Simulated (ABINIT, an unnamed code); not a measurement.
**GeSe (Pnma): G0W0 on several meshes in ABINIT**

Aim: the GW shift of GeSe (Pnma) against the k mesh.

Program: ABINIT 10.8.3. Level of theory: PBE and many-body steps on it, plane waves. Results are calculated unless marked as measured.

The database entry behind the starting cell differs from later determinations by our own check (about 0.3 % short), so it need not match the best structure at ambient conditions.

### 1. Set-up

The structure is orthorhombic, space group Pnma (No. 62). The conventional cell has a = 10.790 Å, b = 3.820 Å, c = 4.380 Å, α = 90.00°, β = 90.00°, γ = 90.00°. Nearest to Ge lie 3 Se at 2.54 to 2.58 Å. Se has 3 Ge at 2.54 to 2.58 Å nearest. Farther neighbours and most contacts between anions are not listed.

The cell and positions come from the Crystallography Open Database and are kept as given unless a step says otherwise.

### 2. Empty states on the mesh, 1×4×4 mesh, 225 bands

This step: ABINIT 10.8.3; DFT, PBE, plane waves, norm-conserving pseudopotentials.

The sums over transitions need many empty states on a uniform mesh; this step solves for them.

File run.abi:

```
acell 3*1.0 Angstrom
rprim 
  10.790000000000 0.000000000000 0.000000000000
  0.000000000000 3.820000000000 0.000000000000
  0.000000000000 0.000000000000 4.380000000000
ntypat 2
znucl 32 34
natom 8
typat 1 1 1 1 2 2 2 2
xred 
  0.121000000000 0.750000000000 0.894000000000
  0.621000000000 0.750000000000 0.606000000000
  0.379000000000 0.250000000000 0.394000000000
  0.879000000000 0.250000000000 0.106000000000
  0.852000000000 0.750000000000 0.497000000000
  0.352000000000 0.750000000000 0.003000000000
  0.648000000000 0.250000000000 0.997000000000
  0.148000000000 0.250000000000 0.503000000000
pp_dirpath "pseudos"
pseudos "Ge.upf, Se.upf"
ecut 56
ngkpt 1 4 4
nshiftk 1
shiftk 0 0 0
kptopt 1
chksymbreak 0
iscf -2
irdden 1
istwfk *1
nband 225
nbdbuf 20
tolwfr 1e-09
nstep 60
prtvol 0
indata_prefix "in"
outdata_prefix "out"
tmpdata_prefix "tmp"
```

Started as:

```
$ OMP_NUM_THREADS=1 mpirun -n 4 abinit run.abi > log
```

Numbers of over 12 decimals in the logs are rounded to 6 here.

Log:

```text
.Version 10.8.3 of ABINIT. v10.8.2 released Aug 2026.

 Symmetries : space group Pn m a (# 62); Bravais oP (primitive ortho.)
[... echo of the input left out ...]
== DATASET  1 ==================================================================
-   mpi_nproc: 4, omp_nthreads: 1 (-1 if OMP is not activated)

--- !DatasetInfo
iteration_state: {dtset: 1, }
dimensions: {natom: 8, nkpt: 9, mband: 225, nsppol: 1, nspinor: 1, nspden: 1, mpw: 24448, }
cutoff_energies: {ecut:  56.0, pawecutdg:  -1.0, }
[...]
1.59355    1.60763    1.61302    1.63123    1.63272    1.63642    1.64580    1.64667
   1.65765    1.66019    1.66992    1.67057    1.67285    1.67760    1.68000    1.68114
   1.69143
 prteigrs : prtvol=0 or 1, do not print more k-points.

== END DATASET(S) ==============================================================
================================================================================

 -outvars: echo values of variables after computation  --------
            nband         225
             nkpt           9
          spgroup          62
 [... the other variables as echoed above ...]

 Calculation completed.
```

It took 10 min on 4 MPI ranks of Arm Neoverse V2, shared host; peak memory 1.2 GiB.

This step gave:

* gap: 0.7380 eV
* k of the valence top: 0, 0, 0
* k of the conduction bottom: 0, 0, 0
* least direct gap: 0.7380 eV
* k points computed: 9
* lowest point of the top converged band, above the valence top: 34.97 eV

On this mesh the gap is 0.738 eV.

The density comes from a self-consistent run that is not shown.

### 3. Screening, 1×4×4 mesh, 138 bands, screening to 98 eV

The RPA dielectric matrix is built and inverted for each q.

This step: RPA screening on PBE, plane waves, norm-conserving pseudopotentials.

Edit run.abi of step 2 so:

```diff
@@ -26,10 +26,11 @@
 chksymbreak 0
-iscf -2
-irdden 1
 istwfk *1
-nband 225
-nbdbuf 20
-tolwfr 1e-09
-nstep 60
-prtvol 0
+occopt 1
+irdwfk 1
+optdriver 3
+nband 138
+ecuteps 3.6
+inclvkb 2
+awtr 1
+symchi 1
 indata_prefix "in"
```

Log:

```text
.Version 10.8.3 of ABINIT. v10.8.2 released Aug 2026.

 Symmetries : space group Pn m a (# 62); Bravais oP (primitive ortho.)
[... echo of the input left out ...]
== DATASET  1 ==================================================================
-   mpi_nproc: 4, omp_nthreads: 1 (-1 if OMP is not activated)

--- !DatasetInfo
iteration_state: {dtset: 1, }
dimensions: {natom: 8, nkpt: 9, mband: 138, nsppol: 1, nspinor: 1, nspden: 1, mpw: 24448, }
cutoff_energies: {ecut:  56.0, pawecutdg:  -1.0, }
electrons: {nelect:   1.84000000E+02, charge:   0.00000000E+00, occopt:   1.00000000E+00, tsmear:   1.00000000E-02, }

 SCREENING: Calculation of the susceptibility and dielectric matrices

 Based on a program developped by R.W. Godby, V. Olevano, G. Onida, and L. Reining.
 Incorporated in ABINIT by V. Olevano, G.-M. Rignanese, and M. Torrent.
.Using double precision arithmetic ; gwpc =  8

[... cell and pseudopotentials left out ...]
--------------------------------------------------------------------------------

 ==== K-mesh for the wavefunctions ====
 Number of points in the irreducible wedge :     9
[... list of points left out ...]
 Together with  8 symmetry operations and time-reversal symmetry
 yields    16 points in the full Brillouin Zone.

 ==== Q-mesh for the screening function ====
 Number of points in the irreducible wedge :     9
[... list of points left out ...]
 Together with  8 symmetry operations and time-reversal symmetry
 yields    16 points in the full Brillouin Zone.

 setmesh: FFT mesh size selected  =    90x   32x   36
          total number of points  =       103680

 vcoul_init : cutoff-mode = AUXILIARY_FUNCTION
 q-points for optical limit:   1
     1)      0.000010    0.000020    0.000030

- screening: taking advantage of time-reversal symmetry
- Maximum band index for partially occupied states nbvw = 92
- Remaining bands to be divided among processors   nbcw = 46
- Number of bands treated by each node ~11

 Number of electrons calculated from density =  184.0000; Expected =  184.0000
 average of density, n =  0.151030
 r_s =    1.1649
 omega_plasma =   37.4875 [eV]

 calculating chi0 at frequencies [eV] :
  1    0.000000E+00    0.000000E+00
  2    0.000000E+00    3.748752E+01

--------------------------------------------------------------------------------
  q-point number  1        q = ( 0.000000, 0.000000, 0.000000) [r.l.u.]
--------------------------------------------------------------------------------
[... chi0 elements left out ...]
 For q-point:  0.000010 0.000020 0.000030
  dielectric constant =  13.9692
  dielectric constant without local fields =  16.1850

  Average fulfillment of the sum rule on Im[epsilon] for q-point    1 :     16.02  [%]
[... wings left out ...]
  q-point number  2        q = ( 0.000000, 0.250000, 0.000000) [r.l.u.]
--------------------------------------------------------------------------------
[... chi0 elements left out ...]
  Average fulfillment of the sum rule on Im[epsilon] for q-point    2 :     17.65  [%]

 [... 7 further q-points ...]
```

Run time: 6.5 min. Hardware: 4 MPI ranks; peak memory 8.4 GiB.

This step gave:

```yaml
eps_infinity_with_local_fields_on_this_mesh_along_the_program_s_q_direction: 13.97
the_same_without_local_fields: 16.18
plasma_frequency: 37.49 eV
plane_waves_in_the_screening_matrix: 397
```

Local fields lower ε∞ by 14 %. On a Γ-centred mesh this coarse the value itself is usually too large, while a short band sum pulls it down.

### 4. 1×4×4

The self-energy is evaluated for the states that the input lists, and the levels follow from it, in one-shot runs by the linearised quasiparticle equation.

This step: G0W0 on PBE, plane waves, norm-conserving pseudopotentials.

Edit run.abi of step 3 so:

```diff
@@ -29,8 +29,15 @@
 irdwfk 1
-optdriver 3
+optdriver 4
 nband 138
+gwcalctyp 0
+ecutsigx 56
+symsigma 1
+nkptgw 1
+kptgw 
+  0.0000000000 0.0000000000 0.0000000000
+bdgw 
+  91 94
 ecuteps 3.6
-inclvkb 2
-awtr 1
-symchi 1
+irdscr 1
+ppmodel 1
 indata_prefix "in"
```

Log:

```text
.Version 10.8.3 of ABINIT. v10.8.2 released Aug 2026.

 Symmetries : space group Pn m a (# 62); Bravais oP (primitive ortho.)
[... echo of the input left out ...]
== DATASET  1 ==================================================================
-   mpi_nproc: 4, omp_nthreads: 1 (-1 if OMP is not activated)

--- !DatasetInfo
iteration_state: {dtset: 1, }
dimensions: {natom: 8, nkpt: 9, mband: 138, nsppol: 1, nspinor: 1, nspden: 1, mpw: 24448, }
cutoff_energies: {ecut:  56.0, pawecutdg:  -1.0, }
electrons: {nelect:   1.84000000E+02, charge:   0.00000000E+00, occopt:   1.00000000E+00, tsmear:   1.00000000E-02, }

 SIGMA: Calculation of the GW corrections

 Based on a program developped by R.W. Godby, V. Olevano, G. Onida, and L. Reining.
 Incorporated in ABINIT by V. Olevano, G.-M. Rignanese, and M. Torrent.
.Using double precision arithmetic ; gwpc =  8

[... cell and pseudopotentials left out ...]
--------------------------------------------------------------------------------

 ==== K-mesh for the wavefunctions ====
 Number of points in the irreducible wedge :     9
[... list of points left out ...]
 Together with  8 symmetry operations and time-reversal symmetry
 yields    16 points in the full Brillouin Zone.

 ==== Q-mesh for screening function ====
 Number of points in the irreducible wedge :     9
[... list of points left out ...]
 Together with  8 symmetry operations and time-reversal symmetry
 yields    16 points in the full Brillouin Zone.

 vcoul_init : cutoff-mode = AUXILIARY_FUNCTION
 q-points for optical limit:   1
     1)      0.000010    0.000020    0.000030
 setmesh: FFT mesh size selected  =   144x   50x   60
          total number of points  =       432000

 Number of electrons calculated from density =  184.0000; Expected =  184.0000
 average of density, n =  0.151030
 r_s =    1.1649
 omega_plasma =   37.4875 [eV]

 === KS Band Gaps ===
  >>>> For spin  1
   Minimum direct gap =   0.7378 [eV], located at k-point      :   0.0000  0.0000  0.0000
   Fundamental gap    =   0.7378 [eV], Top of valence bands at :   0.0000  0.0000  0.0000
                                       Bottom of conduction at :   0.0000  0.0000  0.0000
 SIGMA fundamental parameters:
 PLASMON POLE MODEL  1
 number of plane-waves for SigmaX                24355
 number of plane-waves for SigmaC and W            397
 number of plane-waves for wavefunctions         24355
 number of bands                                   138
 number of independent spin polarizations            1
 number of spinorial components                      1
 number of k-points in IBZ                           9
 number of q-points in IBZ                           9
 number of symmetry operations                       8
 number of k-points in BZ                           16
 number of q-points in BZ                           16
 number of frequencies for dSigma/dE                 9
 frequency step for dSigma/dE [eV]                0.25
 number of omega for Sigma on real axis              0
 max omega for Sigma on real axis  [eV]           0.00
 zcut for avoiding poles [eV]                     0.10

 EPSILON^-1 parameters (SCR file):
 dimension of the eps^-1 matrix on file            397
 dimension of the eps^-1 matrix used               397
 number of plane-waves for wavefunctions         24355
 number of bands                                   138
 number of q-points in IBZ                           9
 number of frequencies                               2
 number of real frequencies                          1
 number of imag frequencies                          1

 matrix elements of self-energy operator (all in [eV])

 Perturbative Calculation

--- !SelfEnergy_ee
iteration_state: {dtset: 1, }
kpoint     : [   0.000,    0.000,    0.000, ]
spin       : 1
KS_gap     :    0.738
QP_gap     :    1.078
Delta_QP_KS:    0.341
data: !SigmaeeData |
     Band     E0 <VxcDFT>   SigX SigC(E0)      Z dSigC/dE  Sig(E)    E-E0       E
       91   5.337 -13.588 -15.521   2.463   0.787  -0.270 -13.171   0.418   5.754
       92   6.069 -14.202 -15.764   2.264   0.791  -0.264 -13.646   0.556   6.625
       93   6.807 -11.481  -7.562  -2.797   0.799  -0.252 -10.584   0.897   7.703
       94   8.824 -11.341  -7.325  -2.829   0.805  -0.243 -10.385   0.956   9.780

== END DATASET(S) ==============================================================
================================================================================

 -outvars: echo values of variables after computation  --------
           etotal      0.0000000000E+00
            nband         138
             nkpt           9
          spgroup          62
 [... the other variables as echoed above ...]

 Calculation completed.
```

Elapsed: 19 s, on 4 MPI ranks; peak memory 7 GiB.

This step gave:

- G0W0 gap on the points computed: 1.078 eV
- starting gap on the mesh: 0.7380 eV
- k of the valence top: 0, 0, 0
- k of the conduction bottom: 0, 0, 0
- Z at the valence top: 0.791
- Z at the conduction bottom: 0.799
- least direct G0W0 gap on the computed points: 1.078 eV

The gap on the mesh goes from 0.74 eV to 1.08 eV, a correction of +0.34 eV.

### 5. Empty states on the mesh, 1×2×2 mesh, 150 bands

This step: DFT, PBE, plane waves, norm-conserving pseudopotentials.

Edit run.abi of step 4 so:

```diff
@@ -21,3 +21,3 @@
 ecut 56
-ngkpt 1 4 4
+ngkpt 1 2 2
 nshiftk 1
@@ -26,18 +26,10 @@
 chksymbreak 0
+iscf -2
+irdden 1
 istwfk *1
-occopt 1
-irdwfk 1
-optdriver 4
-nband 138
-gwcalctyp 0
-ecutsigx 56
-symsigma 1
-nkptgw 1
-kptgw 
-  0.0000000000 0.0000000000 0.0000000000
-bdgw 
-  91 94
-ecuteps 3.6
-irdscr 1
-ppmodel 1
+nband 150
+nbdbuf 12
+tolwfr 1e-09
+nstep 60
+prtvol 0
 indata_prefix "in"
```

Log:

```text
.Version 10.8.3 of ABINIT. v10.8.2 released Aug 2026.

 Symmetries : space group Pn m a (# 62); Bravais oP (primitive ortho.)
[... echo of the input left out ...]
== DATASET  1 ==================================================================
-   mpi_nproc: 4, omp_nthreads: 1 (-1 if OMP is not activated)

--- !DatasetInfo
iteration_state: {dtset: 1, }
dimensions: {natom: 8, nkpt: 4, mband: 150, nsppol: 1, nspinor: 1, nspden: 1, mpw: 24448, }
cutoff_energies: {ecut:  56.0, pawecutdg:  -1.0, }
[...]
0.78983    0.82168    0.85407    0.85677    0.87256    0.87814    0.87851    0.89247
   0.89956    0.92012    0.96176    0.96193    0.96292    0.96324    0.97363    0.97425
   0.98837    0.99138    0.99733    1.00700    1.02085    1.02161
 prteigrs : prtvol=0 or 1, do not print more k-points.

== END DATASET(S) ==============================================================
================================================================================

 -outvars: echo values of variables after computation  --------
            nband         150
             nkpt           4
          spgroup          62
 [... the other variables as echoed above ...]

 Calculation completed.
```

It took 2.1 min on 4 MPI ranks; peak memory 0.64 GiB; 8.3 min of CPU time.

This step gave:

- gap: 0.7380 eV
- k of the valence top: 0, 0, 0
- k of the conduction bottom: 0, 0, 0
- least direct gap: 0.7380 eV
- k points computed: 4
- lowest point of the top converged band, above the valence top: 17.72 eV

On this mesh the gap is 0.738 eV.

### 6. Screening, 1×2×2 mesh, 138 bands, screening to 98 eV

This step: RPA screening on PBE, plane waves, norm-conserving pseudopotentials.

Edit run.abi of step 5 so:

```diff
@@ -26,10 +26,11 @@
 chksymbreak 0
-iscf -2
-irdden 1
 istwfk *1
-nband 150
-nbdbuf 12
-tolwfr 1e-09
-nstep 60
-prtvol 0
+occopt 1
+irdwfk 1
+optdriver 3
+nband 138
+ecuteps 3.6
+inclvkb 2
+awtr 1
+symchi 1
 indata_prefix "in"
```

Log:

```text
.Version 10.8.3 of ABINIT. v10.8.2 released Aug 2026.

 Symmetries : space group Pn m a (# 62); Bravais oP (primitive ortho.)
[... echo of the input left out ...]
== DATASET  1 ==================================================================
-   mpi_nproc: 4, omp_nthreads: 1 (-1 if OMP is not activated)

--- !DatasetInfo
iteration_state: {dtset: 1, }
dimensions: {natom: 8, nkpt: 4, mband: 138, nsppol: 1, nspinor: 1, nspden: 1, mpw: 24448, }
cutoff_energies: {ecut:  56.0, pawecutdg:  -1.0, }
electrons: {nelect:   1.84000000E+02, charge:   0.00000000E+00, occopt:   1.00000000E+00, tsmear:   1.00000000E-02, }

 SCREENING: Calculation of the susceptibility and dielectric matrices

 Based on a program developped by R.W. Godby, V. Olevano, G. Onida, and L. Reining.
 Incorporated in ABINIT by V. Olevano, G.-M. Rignanese, and M. Torrent.
.Using double precision arithmetic ; gwpc =  8

[... cell and pseudopotentials left out ...]
--------------------------------------------------------------------------------

 ==== K-mesh for the wavefunctions ====
 Number of points in the irreducible wedge :     4
[... list of points left out ...]
 Together with  8 symmetry operations and time-reversal symmetry
 yields     4 points in the full Brillouin Zone.

 ==== Q-mesh for the screening function ====
 Number of points in the irreducible wedge :     4
[... list of points left out ...]
 Together with  8 symmetry operations and time-reversal symmetry
 yields     4 points in the full Brillouin Zone.

 setmesh: FFT mesh size selected  =    90x   32x   36
          total number of points  =       103680

 vcoul_init : cutoff-mode = AUXILIARY_FUNCTION
 q-points for optical limit:   1
     1)      0.000010    0.000020    0.000030

- screening: taking advantage of time-reversal symmetry
- Maximum band index for partially occupied states nbvw = 92
- Remaining bands to be divided among processors   nbcw = 46
- Number of bands treated by each node ~11

 Number of electrons calculated from density =  184.0000; Expected =  184.0000
 average of density, n =  0.151030
 r_s =    1.1649
 omega_plasma =   37.4875 [eV]

 calculating chi0 at frequencies [eV] :
  1    0.000000E+00    0.000000E+00
  2    0.000000E+00    3.748752E+01

--------------------------------------------------------------------------------
  q-point number  1        q = ( 0.000000, 0.000000, 0.000000) [r.l.u.]
--------------------------------------------------------------------------------
[... chi0 elements left out ...]
 For q-point:  0.000010 0.000020 0.000030
  dielectric constant =  15.3911
  dielectric constant without local fields =  18.0249

  Average fulfillment of the sum rule on Im[epsilon] for q-point    1 :     16.06  [%]
[... wings left out ...]
  q-point number  2        q = ( 0.000000, 0.500000, 0.000000) [r.l.u.]
--------------------------------------------------------------------------------
[... chi0 elements left out ...]
  Average fulfillment of the sum rule on Im[epsilon] for q-point    2 :     15.38  [%]

 [... 2 further q-points ...]
```

Run time: 2.2 min. Hardware: 4 MPI ranks; peak memory 4.4 GiB; 8.8 min of CPU time.

Numbers from this step:

```
ε∞ with local fields, on this mesh, along the program's q direction : 15.39
the same without local fields                                       : 18.02
plasma frequency                                                    : 37.49 eV
plane waves in the screening matrix                                 : 397
```

(Continued in part 2 of 2.)

[Paths, hosts, dates, memory and timing lines, banners, echoed tables and standing remarks are left out of the program output.]

[Logs are printed without paths, hosts, clocks, repeated set-up lines and the standing remarks that a program may print on its own settings, such as how far it seeks lower states.]

[Runs of the session that timed out or met a known fault of the program may be left out.]

[Hosts, paths, dates, database ids (printed as entryN), source tags and the programs' standing remarks are cut or masked in the printed files.]

[G0W0 gaps are taken among the corrected bands and points alone; a level outside them can change the order at an edge.]

[Where the unnamed code stands beside ABINIT at settings called matched, ABINIT's density can come from a denser mesh and the files from another edition; pairs whose starting gaps differed by over 0.03 eV were left out, so agreement reads better than it is.]
